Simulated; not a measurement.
# YCoC: which magnetic order is lowest

Wanted: the moments of YCoC and the energy of each order that was tried.

Program: an electronic-structure code. Level of theory: PBEsol; plane-wave spin-polarised DFT, collinear, PAW, self-consistent single point; PAW set soft_1. Results are calculated unless marked as measured.

Report form: the programs' logs are mostly left out.

### 1. Set-up

It takes space group P4/mmm (No. 123, tetragonal). Conventional cell: a = 3.568 Å, b = 3.568 Å, c = 3.619 Å, α = 90.00°, β = 90.00°, γ = 90.00°. Y has 4 C at 2.52 Å nearest. Nearest to Co lie 2 C at 1.81 Å. Nearest to C lie 2 Co at 1.81 Å and 4 Y at 2.52 Å. Farther neighbours are not listed.

### 2. Start 1: ferro +

The density is converged from the given moments; the state reached depends on that start.

All moments start parallel, the simplest order.

input.yaml

```yaml
crystal:
  lattice:
    - [3.567933, 0.0, 0.0]
    - [0.0, 3.567933, 0.0]
    - [0.0, 0.0, 3.619114]
  atoms:
    - { symbol: "Y", position: [0.0, 0.0, 0.0] }
    - { symbol: Co, position: [0.5, 0.5, 0.5], spin: 2.0 }
    - { symbol: C, position: [0.5, 0.5, 0.0] }
magnetization:
  spin_polarized: true
kpoints:
  mp_grid: { grid: [12, 12, 12] }
hamiltonian:
  xc: pbesol
  pseudopotentials: { kind: paw, paw: { folder: soft_1 }, xc_functional: pbe }
scf:
  occupations: { method: fermi_dirac, width: 0.1 }
  lower_state_search: "off"
checkpoint:
  write: ground.run
  compress: false
  write_wavefunctions: false
  write_every: 100000
```

Launch:

```
$ dft run input.yaml --threads 4 --pin off --max-ram 8192MiB --backend cpu --events-out ev --progress --plain --runs-dir out
```

Run time: 4.9 s. Hardware: 4 threads of AMD EPYC 9R45, shared host; peak memory 0.57 GiB; 16 s of CPU time.

The site moment vanishes on all atoms.

The run ends non-magnetic by the rule used here (no moment over 0.15 μB; the largest is 0.000).

### 3. Order 2, typed as antiferro q=(1/2,1/2,1/2) +−

Wavevectors q are in fractions of the reciprocal vectors of the first cell as typed.

Now an order with opposed moments, at the same cutoff and smearing.

The cell is doubled to 6 atoms to hold this order.

input.yaml, the sections that differ from step 2:

```yaml
crystal:
  lattice:
    - [7.135866, 0.0, 0.0]
    - [3.567933, 3.567933, 0.0]
    - [3.567933, 0.0, 3.619114]
  atoms:
    - { symbol: "Y", position: [0.0, 0.0, 0.0] }
    - { symbol: "Y", position: [0.5, 0.0, 0.0] }
    - { symbol: Co, position: [0.75, 0.5, 0.5], spin: 2.0 }
    - { symbol: Co, position: [0.25, 0.5, 0.5], spin: -2.0 }
    - { symbol: C, position: [0.0, 0.5, 0.0] }
    - { symbol: C, position: [0.5, 0.5, 0.0] }
kpoints:
  mp_grid: { grid: [6, 12, 12] }
# magnetization, hamiltonian, scf, checkpoint: as in step 2
```

It took 4.3 s on 4 threads; peak memory 0.79 GiB.

Site moment by atom:

```
atom  site moment (μB)
  Y1             0.000
  Y2             0.000
 Co3             0.476
 Co4            -0.476
  C5             0.000
  C6             0.000
```

The run ends antiferromagnetic, with moments up to 0.476 μB, 0.839 meV an atom below the first run in free energy.

### 4. Order 3, typed as antiferro q=(0,0,1/2) +−

This order needs a doubled cell of 6 atoms.

This run holds the same structure in another cell (a 7.136 → 3.568 Å, b 5.046 → 3.568 Å, c 5.082 → 7.238 Å, α 60.2 → 90.0°, β 45.4 → 90.0°, γ 45.0 → 90.0°).

input.yaml, the sections that differ from step 3:

```yaml
crystal:
  lattice:
    - [3.567933, 0.0, 0.0]
    - [0.0, 3.567933, 0.0]
    - [0.0, 0.0, 7.238228]
  atoms:
    - { symbol: "Y", position: [0.0, 0.0, 0.0] }
    - { symbol: "Y", position: [0.0, 0.0, 0.5] }
    - { symbol: Co, position: [0.5, 0.5, 0.25], spin: 2.0 }
    - { symbol: Co, position: [0.5, 0.5, 0.75], spin: -2.0 }
    - { symbol: C, position: [0.5, 0.5, 0.0] }
    - { symbol: C, position: [0.5, 0.5, 0.5] }
kpoints:
  mp_grid: { grid: [12, 12, 6] }
# magnetization, hamiltonian, scf, checkpoint: as in step 3
```

The job ended after 4.7 s (4 threads; peak memory 0.81 GiB; 17 s of CPU time).

Site moment by atom:

```
atom  site moment (μB)
  Y1             0.000
  Y2             0.000
 Co3             0.359
 Co4            -0.359
  C5             0.000
  C6             0.000
```

The run ends antiferromagnetic, with moments up to 0.359 μB, 0.348 meV an atom below the first run in free energy.

### 5. Order 4, typed as antiferro q=(1/2,1/2,0) +−

This order needs a doubled cell of 6 atoms.

This run holds the same structure in another cell (a 3.568 → 7.136 Å, b 3.568 → 5.046 Å, c 7.238 → 3.619 Å, γ 90.0 → 45.0°).

input.yaml, the sections that differ from step 4:

```yaml
crystal:
  lattice:
    - [7.135866, 0.0, 0.0]
    - [3.567933, 3.567933, 0.0]
    - [0.0, 0.0, 3.619114]
  atoms:
    - { symbol: "Y", position: [0.0, 0.0, 0.0] }
    - { symbol: "Y", position: [0.5, 0.0, 0.0] }
    - { symbol: Co, position: [0.0, 0.5, 0.5], spin: 2.0 }
    - { symbol: Co, position: [0.5, 0.5, 0.5], spin: -2.0 }
    - { symbol: C, position: [0.0, 0.5, 0.0] }
    - { symbol: C, position: [0.5, 0.5, 0.0] }
kpoints:
  mp_grid: { grid: [6, 12, 12] }
# magnetization, hamiltonian, scf, checkpoint: as in step 4
```

Wall time 4.7 s (4 threads); peak memory 0.79 GiB; 18 s of CPU time.

The run ends non-magnetic by the rule used here (no moment over 0.15 μB; the largest is 0.000).

### 6. Run 5 (antiferro q=(0,1/2,0) +−)

This order needs a doubled cell of 6 atoms.

This run holds the same structure in another cell (a 7.136 → 3.568 Å, b 5.046 → 7.136 Å, γ 45.0 → 90.0°).

input.yaml, the sections that differ from step 5:

```yaml
crystal:
  lattice:
    - [3.567933, 0.0, 0.0]
    - [0.0, 7.135866, 0.0]
    - [0.0, 0.0, 3.619114]
  atoms:
    - { symbol: "Y", position: [0.0, 0.0, 0.0] }
    - { symbol: "Y", position: [0.0, 0.5, 0.0] }
    - { symbol: Co, position: [0.5, 0.25, 0.5], spin: 2.0 }
    - { symbol: Co, position: [0.5, 0.75, 0.5], spin: -2.0 }
    - { symbol: C, position: [0.5, 0.25, 0.0] }
    - { symbol: C, position: [0.5, 0.75, 0.0] }
kpoints:
  mp_grid: { grid: [12, 6, 12] }
# magnetization, hamiltonian, scf, checkpoint: as in step 5
```

The job ended after 8.7 s (4 threads; peak memory 1.1 GiB).

The run ends non-magnetic by the rule used here (no moment over 0.15 μB; the largest is 0.000).

### 7. Ranking

Lowest of the starts tried; no proof of the ground state; «order kept» is no where a typed moment turned over or fell under 0.15 μB. Ranking, by row:

```
                 typed order        final state  order kept  energy over the lowest (meV an atom)  energy (meV a magnetic atom)  largest moment (μB)  net moment (μB a cell)  atoms
antiferro q=(1/2,1/2,1/2) +-  antiferromagnetic         yes                                     0                             0                0.476                       0      6
    antiferro q=(0,0,1/2) +-  antiferromagnetic         yes                                 0.492                         1.476                0.359                       0      6
  antiferro q=(1/2,1/2,0) +-       non-magnetic          no                                 0.838                         2.515                    0                       0      6
    antiferro q=(0,1/2,0) +-       non-magnetic          no                                 0.839                         2.518                    0                       0      6
                     ferro +       non-magnetic          no                                 0.839                         2.518                    0                       0      3
```

### 8. Summary of results

| Property | Result |
| --- | --- |
| lowest state found | antiferromagnetic (typed antiferro q=(1/2,1/2,1/2) +−) |
| largest site moment in that state | 0.476 μB |
| net moment a cell in that state | 0 μB |
| next state | antiferromagnetic, 1.48 meV a magnetic atom higher |

**Reading.** Of the runs that finished, the antiferromagnetic state from the start «antiferro q=(1/2,1/2,1/2) +−» lies lowest, with moments up to 0.476 μB, 1.5 meV a magnetic atom below the next, another antiferromagnetic state. The two lowest states lie so close that the mesh, the functional or spin–orbit coupling could swap them. 3 of 5 starts lost or turned typed moments, so their energies belong to the state reached, not the one typed. These are free energies at a smearing of 0.1 eV.

What this leaves open: Only free energies at a smearing of 0.1 eV are compared; with states at the Fermi level the differences shift at zero width. Only the starts of this study were tried, which is no proof of the ground state: further patterns and wavevectors are not in the ranking. The cell is a computed entry of a database, at its computed volume; whether it is the phase that this substance takes at low temperature was not checked, so the results belong to this structure alone. The program's own search for lower states was off in the run that this rests on.

[Logs and program files are shortened in this print: banners, set-up blocks, solver, clock and traceback lines can be left out without a mark of their own.]

[Logs are printed without paths, hosts, clocks, repeated set-up lines and the standing remarks that a program may print on its own settings, such as how far it seeks lower states.]

[Hosts, paths, dates, database ids (printed as entryN), source tags and the programs' standing remarks are cut or masked in the printed files.]

[Where a cell is said to come from a database of computed structures, the database is the Materials Project.]
